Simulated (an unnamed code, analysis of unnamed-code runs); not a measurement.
# N_C-V_Si in SiC (F-43m), charge −1

One charge state (−1) of a complex in SiC (F-43m), run in a cell of 64 host atoms with 1 site emptied and 1 N put on a site of the host.

Method: plane-wave PAW DFT, LDA; relaxation and single points of a defect supercell at fixed charge in a uniform background, in the unnamed code.

### 1. Set-up

The cell holds 63 atoms: 31 Si, 31 C and 1 N. Cell: a = 8.658 Å, b = 8.658 Å, c = 8.658 Å, α = 90.0°, β = 90.0°, γ = 90.0°. It derives from SiC (space group F-43m). Nearest the centre at fractional (0.500, 0.500, 0.500): C31 at 1.87 Å, C46 at 1.87 Å, C53 at 1.87 Å, N8 at 1.87 Å, Si27 at 3.06 Å, Si28 at 3.06 Å, Si19 at 3.06 Å, Si12 at 3.06 Å. The cell carries charge −1.

As a file:

```xyz
63
Lattice="8.6579 0.0000 0.0000 0.0000 0.0000 -8.6579 0.0000 8.6579 0.0000" Properties=species:S:1:pos:R:3 pbc="T T T"
Si    0.0000    0.0000    0.0000
Si    0.0000    2.1645   -2.1645
Si    2.1645    2.1645    0.0000
Si    2.1645    0.0000   -2.1645
C     1.0822    3.2467   -1.0822
C     1.0822    1.0822   -3.2467
C     3.2467    1.0822   -1.0822
N     3.2467    3.2467   -3.2467
Si    0.0000    4.3290    0.0000
Si    0.0000    6.4935   -2.1645
Si    2.1645    6.4935    0.0000
Si    2.1645    4.3290   -2.1645
C     1.0822    7.5757   -1.0822
C     1.0822    5.4112   -3.2467
C     3.2467    5.4112   -1.0822
C     3.2467    7.5757   -3.2467
Si    0.0000    0.0000   -4.3290
Si    0.0000    2.1645   -6.4935
Si    2.1645    2.1645   -4.3290
Si    2.1645    0.0000   -6.4935
C     1.0822    3.2467   -5.4112
C     1.0822    1.0822   -7.5757
C     3.2467    1.0822   -5.4112
C     3.2467    3.2467   -7.5757
Si    0.0000    4.3290   -4.3290
Si    0.0000    6.4935   -6.4935
Si    2.1645    6.4935   -4.3290
Si    2.1645    4.3290   -6.4935
C     1.0822    7.5757   -5.4112
C     1.0822    5.4112   -7.5757
C     3.2467    5.4112   -5.4112
C     3.2467    7.5757   -7.5757
Si    4.3290    0.0000    0.0000
Si    4.3290    2.1645   -2.1645
Si    6.4935    2.1645    0.0000
Si    6.4935    0.0000   -2.1645
C     5.4112    3.2467   -1.0822
C     5.4112    1.0822   -3.2467
C     7.5757    1.0822   -1.0822
C     7.5757    3.2467   -3.2467
Si    4.3290    4.3290    0.0000
Si    4.3290    6.4935   -2.1645
Si    6.4935    6.4935    0.0000
Si    6.4935    4.3290   -2.1645
C     5.4112    7.5757   -1.0822
C     5.4112    5.4112   -3.2467
C     7.5757    5.4112   -1.0822
C     7.5757    7.5757   -3.2467
Si    4.3290    0.0000   -4.3290
Si    4.3290    2.1645   -6.4935
Si    6.4935    2.1645   -4.3290
Si    6.4935    0.0000   -6.4935
C     5.4112    3.2467   -5.4112
C     5.4112    1.0822   -7.5757
C     7.5757    1.0822   -5.4112
C     7.5757    3.2467   -7.5757
Si    4.3290    6.4935   -6.4935
Si    6.4935    6.4935   -4.3290
Si    6.4935    4.3290   -6.4935
C     5.4112    7.5757   -5.4112
C     5.4112    5.4112   -7.5757
C     7.5757    5.4112   -5.4112
C     7.5757    7.5757   -7.5757
```

The host's dielectric constants go in as inputs: 7.01 for the electrons alone, 10.34 with the ions, computed on the host (DFPT, PBEsol, on the LDA cell), and a cell off the functional's own equilibrium shifts the ionic part.

The cell's shortest repeat is 8.7 Å.

Spin is on, and the cell's moment is fixed at 2 μB.

### 2. Geometry, LDA

Each atom starts 0.05 Å or so off its site in a random direction: a symmetric start keeps its symmetry, and would miss off-centre moves and Jahn–Teller distortions. Forces are taken at the zone centre alone. The cell holds 1 electron more than the neutral one, with a uniform background that keeps it neutral on the whole. The moment is locked at 2 μB to get this spin state; other moments, where tried, are runs of their own.

File qm1_M2.relax_smeared/input.yaml:

```yaml
crystal:
  lattice:
    - [4.32897274, 0.0, 0.0]
    - [0.0, 0.0, -4.32897274]
    - [0.0, 4.32897274, 0.0]
  atoms:
    - { symbol: Si, position: [0.0, 0.0, 0.0] }
    - { symbol: Si, position: [0.0, 0.5, 0.5] }
    - { symbol: Si, position: [0.5, 0.0, 0.5] }
    - { symbol: Si, position: [0.5, 0.5, 0.0] }
    - { symbol: C, position: [0.25, 0.25, 0.75] }
    - { symbol: C, position: [0.25, 0.75, 0.25] }
    - { symbol: C, position: [0.75, 0.25, 0.25] }
    - { symbol: C, position: [0.75, 0.75, 0.75] }
  supercell: [2, 2, 2]
  defects: [{ vacancy: 56 }, { substitution: { at: 7, symbol: "N" } }]
total_charge: -1
basis:
  ecutwfc: 420
  xc_grid: 2
hamiltonian:
  xc: lda
kpoints:
  mp_grid: { grid: [1, 1, 1] }
magnetization:
  spin_polarized: true
  initial_magnetization: 2
  spin_locking: { lock_magnetization: hard }
scf:
  occupations: { method: fermi_dirac, width: 0.01 }
  max_iter: 100
output:
  forces: true
  charged_corrections:
    epsilon: 7.01
    static_epsilon: 10.34
    defect_position: [0.5, 0.5, 0.5]
relax:
  f_tol: 0.01
  max_steps: 80
  random_displacement: { amplitude: 0.05, seed: 7 }
checkpoint:
  write: "../qm1_M2.relax_smeared.run"
  compress: false
  write_wavefunctions: true
  write_every: 100000
```

Command:

```bash
> dft run input.yaml --threads 4 --pin off --max-ram 7536MiB --backend cpu --events-out ev --progress --plain --runs-dir out
```

Numbers of over 12 decimals in the logs are rounded to 6 here.

Log:

```text
[... repeated set-up lines and file paths are left out, and long positions are rounded to six places ...]
Engine: dft, aarch64-unknown-linux-gnu
Pseudopotentials: kind: paw
Pseudopotential: Si, paw, valence charge 4, recommended cutoff 420 eV (normal), Si.paw
Pseudopotential: C, paw, valence charge 4, recommended cutoff 420 eV (normal), C.paw
Pseudopotential: N, paw, valence charge 5, recommended cutoff 420 eV (normal), N.paw
Functional definition: SPW92
  exchange = slater_x
  correlation = pw_c
Crystal: 63 atoms, lattice volume = 649.000 Å³
Basis set: ecut = 420 eV, 12797 PW (Γ), exchange–correlation on 120×120×120 points (8 copies of the dense FFT grid, shifted against one another)
Bands: 191, of which v1, the nominal top of the filled ones, is band 127 counted from 1 (126 counted from 0)
Symmetry: 1 space group operations
k-points: 1
Non-local potential: Si, projectors of the file, l = 0: 2, l = 1: 2, l = 2: 2
Non-local potential: C, projectors of the file, l = 0: 2, l = 1: 2, l = 2: 1
Non-local potential: N, projectors of the file, l = 0: 2, l = 1: 2, l = 2: 1
PAW form: soft (Blöchl's): semilocal exchange-correlation on the pseudo side does not see the compensation charge
PAW frozen core: Si, regenerated for the run's functional, and the local potential with it (the file was generated under x = pbe(κ = 0.804, μ = 0.219515), c = pbe(β = 0.066725))
PAW frozen core: C, regenerated for the run's functional, and the local potential with it (the file was generated under x = pbe(κ = 0.804, μ = 0.219515), c = pbe(β = 0.066725))
PAW frozen core: N, regenerated for the run's functional, and the local potential with it (the file was generated under x = pbe(κ = 0.804, μ = 0.219515), c = pbe(β = 0.066725))
PAW one-centre angular grid: Si, 110 points (default); XC on 64 Gauss nodes
PAW one-centre angular grid: C, 110 points (default); XC on 64 Gauss nodes
PAW one-centre angular grid: N, 110 points (default); XC on 64 Gauss nodes
Initial density: superposition of atomic densities (chi_scale 0.1, normalization cell, long waves kept (reshape's long-wave potential 0.29 eV rms))
Starting moments: Σ|m| = 2 μB on 63 of 63 sites
Initial wavefunctions: pseudopotential atomic-orbital guess
Functional: x = slater, c = lda
SCF iter   1: F=—  HF=-26830.992634 eV  |F-HF|=—  |Δ(HF+E_count)|=         —  Δρ=7.92e-2 (↑7.76e-2 ↓7.92e-2)  dr2=1.98e2  dr2_m=6.60e-1  M=2.000 μB ∫|m|=2.030 μB  β_m=0.30  ethr=3.10e-3  ⟨swp⟩=6.0  Hψ=1744  notcnv=0  defer=50
preconditioner: auto → Resta (q_TF=auto, 2.333 Å⁻¹)  ε∞=4.3  [insulator: Δε(μ)=0.175 eV  Ē_g=12.833 eV  σ=0.010 eV  W_gap=1.00  n_scr=146 (ndim 8)  ℏωp=23.2 eV  f_vac=0.000  D(μ)=0.03/eV (n_scr^D=0)  ε∞_Penn≈4.3]
spin=Collinear: Resta preconditioning applied to the charge; magnetization (m = ρ↑ − ρ↓) channel mixes plain (no charge-response kernel on spin).
SCF iter   2: F=—  HF=-26789.237362 eV  |F-HF|=—  |Δ(HF+E_count)|=    4.18e1  Δρ=4.39e-2 (↑4.29e-2 ↓4.39e-2)  dr2=5.63e1  dr2_m=3.52e-1  M=2.000 μB ∫|m|=2.053 μB  β_m=0.45  ethr=3.10e-3  ⟨swp⟩=3.0  Hψ=703  notcnv=0  defer=119
SCF iter   3: F=—  HF=-26772.889287 eV  |F-HF|=—  |Δ(HF+E_count)|=    1.63e1  Δρ=1.89e-2 (↑1.57e-2 ↓1.89e-2)  dr2=8.52e0  dr2_m=8.93e-2  M=2.000 μB ∫|m|=2.079 μB  β_m=0.43  ethr=3.10e-3  ⟨swp⟩=3.0  Hψ=628  notcnv=0  defer=117
SCF iter   4: F=—  HF=-26771.578970 eV  |F-HF|=—  |Δ(HF+E_count)|=    1.31e0  Δρ=8.30e-3 (↑8.16e-3 ↓8.30e-3)  dr2=1.16e0  dr2_m=1.40e-2  M=2.000 μB ∫|m|=2.088 μB  β_m=0.62  ethr=3.10e-3  ⟨swp⟩=3.0  Hψ=529  notcnv=0  defer=116
SCF iter   5: F=—  HF=-26771.316388 eV  |F-HF|=—  |Δ(HF+E_count)|=   2.63e-1  Δρ=3.22e-3 (↑2.52e-3 ↓3.22e-3)  dr2=3.18e-1  dr2_m=2.68e-3  M=2.000 μB ∫|m|=2.113 μB  β_m=0.55  ethr=4.57e-4  ⟨swp⟩=3.0  Hψ=588  notcnv=0  defer=116
SCF iter   6: F=—  HF=-26771.267267 eV  |F-HF|=—  |Δ(HF+E_count)|=   4.91e-2  Δρ=1.04e-3 (↑6.39e-4 ↓1.04e-3)  dr2=1.46e-2  dr2_m=8.41e-4  M=2.000 μB ∫|m|=2.122 μB  β_m=0.61  ethr=1.25e-4  ⟨swp⟩=2.5  Hψ=470  notcnv=0  defer=117
SCF iter   7: F=—  HF=-26771.266408 eV  |F-HF|=—  |Δ(HF+E_count)|=   8.59e-4  Δρ=4.38e-4 (↑2.84e-4 ↓4.38e-4)  dr2=1.79e-3  dr2_m=2.85e-4  M=2.000 μB ∫|m|=2.125 μB  β_m=0.81  ethr=5.73e-6  ⟨swp⟩=2.0  Hψ=523  notcnv=0  defer=117
SCF iter   8: F=—  HF=-26771.266533 eV  |F-HF|=—  |Δ(HF+E_count)|=   1.25e-4  Δρ=1.26e-4 (↑1.01e-4 ↓1.26e-4)  dr2=4.52e-4  dr2_m=1.32e-5  M=2.000 μB ∫|m|=2.127 μB  β_m=0.73  ethr=7.07e-7  ⟨swp⟩=2.5  Hψ=524  notcnv=0  defer=117
SCF iter   9: F=—  HF=-26771.266468 eV  |F-HF|=—  |Δ(HF+E_count)|=   6.50e-5  Δρ=3.81e-5 (↑2.93e-5 ↓3.81e-5)  dr2=1.91e-5  dr2_m=4.08e-6  M=2.000 μB ∫|m|=2.127 μB  β_m=0.74  ethr=1.78e-7  ⟨swp⟩=2.0  Hψ=497  notcnv=0  defer=117
SCF iter  10: F=—  HF=-26771.266468 eV  |F-HF|=—  |Δ(HF+E_count)|=   3.00e-8  Δρ=1.17e-5 (↑9.60e-6 ↓1.17e-5)  dr2=2.00e-6  dr2_m=3.76e-7  M=2.000 μB ∫|m|=2.127 μB  β_m=0.74  ethr=9.84e-10  ⟨swp⟩=2.5  Hψ=1147  notcnv=0
SCF iter  11: F=—  HF=-26771.266468 eV  |F-HF|=—  |Δ(HF+E_count)|=   1.07e-7  Δρ=5.55e-6 (↑3.49e-6 ↓5.55e-6)  dr2=4.56e-7  dr2_m=7.36e-8  M=2.000 μB ∫|m|=2.127 μB  β_m=0.74  ethr=7.86e-10  ⟨swp⟩=4.0  Hψ=884  notcnv=0
SCF iter  12: F=-26771.266468 eV  HF=-26771.266468 eV  |F-HF|=4.29e-8  |Δ(HF+E_count)|=   2.23e-8  Δρ=1.58e-6 (↑1.58e-6 ↓1.39e-6)  dr2=6.22e-8  dr2_m=2.10e-9  M=2.000 μB ∫|m|=2.127 μB  ethr=1.79e-10  ⟨swp⟩=3.0  Hψ=764  notcnv=0
SCF 1 converged in 12 iterations: F = -26771.266468 eV  dr2 = 6.22e-8
  greatest PAW one-centre occupation: 0.783 electrons in one spin orbital (limit 2), on the N atom at site 7 (counted from 0), in its partial waves of l = 0
relax step   1: F+E_penalty+E_count = -26771.26646801 eV  Δ(F+E_penalty+E_count) = +0.000e0 eV  max|allowed force component| = 2.425e0 eV/Å  Δτ_max = 0.0000 Å  (12 SCF iters, dr2 threshold 2.50e-6 eV, accepted)
[... the SCF cycles and remarks between the steps are left out from here to the last step ...]
relax step   2: F+E_penalty+E_count = -26773.49758745 eV  Δ(F+E_penalty+E_count) = -2.231e0 eV  max|allowed force component| = 1.499e0 eV/Å  Δτ_max = 0.1887 Å  (6 SCF iters, dr2 threshold 1.00e-4 eV, accepted)
relax step   3: F+E_penalty+E_count = -26774.25576003 eV  Δ(F+E_penalty+E_count) = -7.582e-1 eV  max|allowed force component| = 2.060e-1 eV/Å  Δτ_max = 0.1107 Å  (6 SCF iters, dr2 threshold 1.00e-4 eV, accepted)
relax step   4: F+E_penalty+E_count = -26774.25974382 eV  Δ(F+E_penalty+E_count) = -3.984e-3 eV  max|allowed force component| = 1.847e-1 eV/Å  Δτ_max = 0.0359 Å  (6 SCF iters, dr2 threshold 2.65e-6 eV, accepted)
relax step   5: F+E_penalty+E_count = -26774.26823409 eV  Δ(F+E_penalty+E_count) = -8.490e-3 eV  max|allowed force component| = 6.923e-3 eV/Å  Δτ_max = 0.0126 Å  (6 SCF iters, dr2 threshold 2.13e-6 eV, accepted)
iter 1 solved again at ethr=3.00e-11 eV; its pass at ethr=3.10e-3 eV (dr2=7.61e-8 eV) is discarded
SCF iter   1: F=—  HF=-26774.268234 eV  |F-HF|=—  |Δ(HF+E_count)|=         —  Δρ=1.95e-6 (↑1.60e-6 ↓1.95e-6)  dr2=7.63e-8  dr2_m=4.96e-9  M=2.000 μB ∫|m|=2.114 μB  β_m=0.30  ethr=3.00e-11  ⟨swp⟩=1.0  Hψ=1062  notcnv=0  defer=117
iter 2 did not close the SCF: its close was put off for a magnetic moment that had not settled (scf_convergence_deferred on its scf_iter line)
SCF iter   2: F=-26774.268234 eV  HF=-26774.268234 eV  |F-HF|=2.69e-9  |Δ(HF+E_count)|=   3.29e-9  Δρ=1.27e-6 (↑1.14e-6 ↓1.27e-6)  dr2=2.86e-8  dr2_m=2.59e-9  M=2.000 μB ∫|m|=2.114 μB  β_m=0.52  ethr=3.00e-11  ⟨swp⟩=3.0  Hψ=838  notcnv=0
SCF iter   3: F=-26774.268234 eV  HF=-26774.268234 eV  |F-HF|=5.24e-10  |Δ(HF+E_count)|=   2.63e-9  Δρ=4.61e-7 (↑4.60e-7 ↓4.61e-7)  dr2=5.49e-9  dr2_m=3.16e-10  M=2.000 μB ∫|m|=2.114 μB  ethr=1.13e-11  ⟨swp⟩=2.0  Hψ=704  notcnv=0
SCF 6 converged in 3 iterations: F = -26774.268234 eV  dr2 = 5.49e-9
relax step   6: F+E_penalty+E_count = -26774.26823411 eV  Δ(F+E_penalty+E_count) = -2.868e-8 eV  max|allowed force component| = 6.911e-3 eV/Å  Δτ_max = 0.0000 Å  (3 SCF iters, accepted)
NSCF: frozen V_eff on 1 k-points
the band table was solved once a step of the walk had ended and its energy, with any forces and stress, was formed, with the checks that follow a solve (2060 applications of the Hamiltonian). They found nothing against the state; [...]
SCF converged after 3 iterations
Magnetization: 2.0000 μB (128.0000 up, 126.0000 down)
Absolute magnetization: 2.1170 μB (∫|ρ↑−ρ↓|, with the PAW one-centre terms)
Spin contamination: 0.0065 ħ² per cell (⟨S²⟩ above its minimum at these occupations)
Per-site moments (μB) at R_I (Å): [(8.691489390412379e-5, 0.771623), (-0.000251626, 0.771574), (-0.000251685, 0.771556), [... 60 left out ...]
Free energy (F): -26774.268234 eV
Harris-Foulkes:  -26774.268234 eV  (|F-HF|=5.24e-10)
Internal energy: -26774.268234 eV  (E = F + TS)
E sigma→0 (E₀):  -26774.268234 eV
Fermi energy:    10.230862 (↑ 10.237763, ↓ 10.040083) eV
--- Per-component energies (eV) ---
  E_band       = 835.434765
  E_kinetic    = 4399.355302
  E_local      = -3714.467505  (includes V_loc(G=0)·N_el)
  E_nonlocal   = 1727.276477
  E_hartree    = 1132.364305
  E_xc         = -3323.206909
  E_vxc        = -3489.431503  (∫ρ·V_xc dr)
  E_paw        = -18041.858353  (= ΣΔE_a)
  E_vpaw       = -352.026685  (= ΣTr[D̂ρ^β])
  E_aug_tail   = 0.000586  (compensation charges beyond the density's cutoff)
  E_ewald      = -8958.374242
  E_core_change = 4.642104  (= ΣΔE_core)
  E_smearing   = -0.000000  (= −TS)
  E_closure    = 0.000000  (closes the sum)
  E_deformation_potential = -18.031324  (in the stress; not in F)
  Σ components = -26774.268234   (vs F -26774.268234, Δ=0.00e0)
--- Forces (eV/Å), atoms counted from 1 ---
  atom   1  Si    -0.00080680    -0.00151416     0.00080227
  atom   2  Si    -0.00198635    -0.00011703    -0.00037703
  [... 5 atoms left out ...]
  atom   8  N      0.00436439     0.00534366    -0.00502973
  [... 3 atoms left out ...]
  atom  12  Si     0.00222071    -0.00232715    -0.00326587
  [... 6 atoms left out ...]
  atom  19  Si     0.00406176     0.00330339    -0.00017904
  [... 7 atoms left out ...]
  atom  27  Si     0.00086512    -0.00052586    -0.00327599
  atom  28  Si     0.00289689     0.00022760     0.00532461
  [... 2 atoms left out ...]
  atom  31  C      0.00106235    -0.00327660     0.00442260
  [... 12 atoms left out ...]
  atom  44  Si    -0.00269961     0.00252979    -0.00157809
  [... 1 atom left out ...]
  atom  46  C     -0.00215520    -0.00691042    -0.00153536
  [... 3 atoms left out ...]
  atom  50  Si     0.00035079     0.00176338     0.00082249
  [... 2 atoms left out ...]
  atom  53  C     -0.00286670     0.00110924     0.00539227
  [... 10 atoms left out ...]
  max |Σ_I F_I| component: 1.65e-5 eV/Å
--- Charged-cell corrections in eV (Makov–Payne, q = -1.000 e, ε = 10.340) ---
  F (periodic)     = -26774.268234  (uncorrected; the corrections below are reported, never added to it)
  E_corr1          = +0.228187  (monopole, q²α_M/2εL)
  F Makov-Payne    = -26774.040047  (F + E_corr1; no measured alignment; for a localised charge, not one spread in a band: unchecked)
  no potential alignment in this run, which stands beside a crystal: run the host's input off dft write-host-input, and read the two finished runs by dft place-levels (neither reads a slab, a wire or a sheet, whose cell leaves a vacuum)
--- Band table (eV) ---
  k-point 0 ↑: bands = ["-6.7183", "-5.9224", "-4.7204", "-4.7202", [... 183 left out ...] "18.0281", "18.0901", "18.0903", "18.1071"]
  k-point 0 ↓: bands = ["-6.7076", "-5.8998", "-4.7033", "-4.7032", [... 183 left out ...] "18.0510", "18.1265", "18.1299", "18.1302"]
--- Relaxed structure (6 steps of the walk, 6 accepted, 0 SCFs on fresh bases) ---
  F+E_penalty+E_count = -26774.26823411 eV   max|allowed force component| = 6.911e-3 eV/Å
  atoms:
    - { symbol: Si, position: [0.000467, 0.000119, -0.000737] }
    - { symbol: Si, position: [0.000238, 0.249963, 0.249108] }
    [... 5 atoms left out ...]
    - { symbol: N, position: [0.357992, 0.357641, 0.356794] }
    [... 3 atoms left out ...]
    - { symbol: Si, position: [0.252013, 0.251659, 0.494216] }
    [... 6 atoms left out ...]
    - { symbol: Si, position: [0.251999, 0.495056, 0.250810] }
    [... 7 atoms left out ...]
    - { symbol: Si, position: [0.253128, 0.500104, 0.747385] }
    - { symbol: Si, position: [0.253102, 0.748269, 0.499266] }
    [... 2 atoms left out ...]
    - { symbol: C, position: [0.365437, 0.637262, 0.636393] }
    [... 12 atoms left out ...]
    - { symbol: Si, position: [0.748592, 0.252774, 0.499254] }
    [... 1 atom left out ...]
    - { symbol: C, position: [0.637595, 0.365081, 0.636422] }
    [... 3 atoms left out ...]
    - { symbol: Si, position: [0.500463, 0.748251, 0.251913] }
    [... 2 atoms left out ...]
    - { symbol: C, position: [0.637603, 0.637266, 0.364232] }
    [... 10 atoms left out ...]
```

The job ended after 34 s (4 threads of Arm Neoverse V1, shared host; peak memory 0.98 GiB).

Step by step:

```tsv
step	energy less that of the first step (eV)	largest force component (eV/Å)
1	0.0000	2.4249
2	-2.2311	1.4989
3	-2.9893	0.2060
4	-2.9933	0.1847
5	-3.0018	0.0069
6	-3.0018	0.0069
```

The atoms that moved most (Å, from the sites as typed, ahead of the random displacement, the mean shift of all atoms taken out):

```tsv
atom	dx	dy	dz	length
N8	-0.152	-0.151	0.152	0.262
C46	0.105	0.105	0.087	0.172
C53	0.105	-0.087	-0.105	0.172
C31	-0.087	0.105	-0.105	0.172
Si34	-0.044	0.013	-0.013	0.048
Si19	0.013	0.013	0.044	0.048
Si12	0.013	-0.044	-0.013	0.048
C23	-0.001	0.021	0.022	0.030
```

The largest force component ends at 0.0069 eV/Å, within the tolerance of 0.01 eV/Å. The energy fell by 3.00 eV, counted from the randomly displaced start.

Neighbours of the ideal centre at the end:

```tsv
atom	distance (Å)
C31	2.041
C46	2.044
C53	2.053
N8	2.137
Si27	3.026
Si42	3.028
Si28	3.031
Si44	3.035
Si50	3.039
Si12	3.039
Si51	3.041
Si19	3.044
Si34	3.046
Si57	3.051
Si58	3.053
Si59	3.058
```

(Continued in part 2 of 2.)

[Logs are printed without paths, hosts, clocks, repeated set-up lines and the standing remarks that a program may print on its own settings, such as how far it seeks lower states.]

[Hosts, paths, dates, database ids (printed as entryN), source tags and the programs' standing remarks are cut or masked in the printed files.]

[A defect's name tells the site on which it was built; relaxed atoms can leave that site.]

[For some hosts the program warned that the k-mesh of the response run may be too coarse for force constants and the static dielectric constant; such warnings are not shown here.]
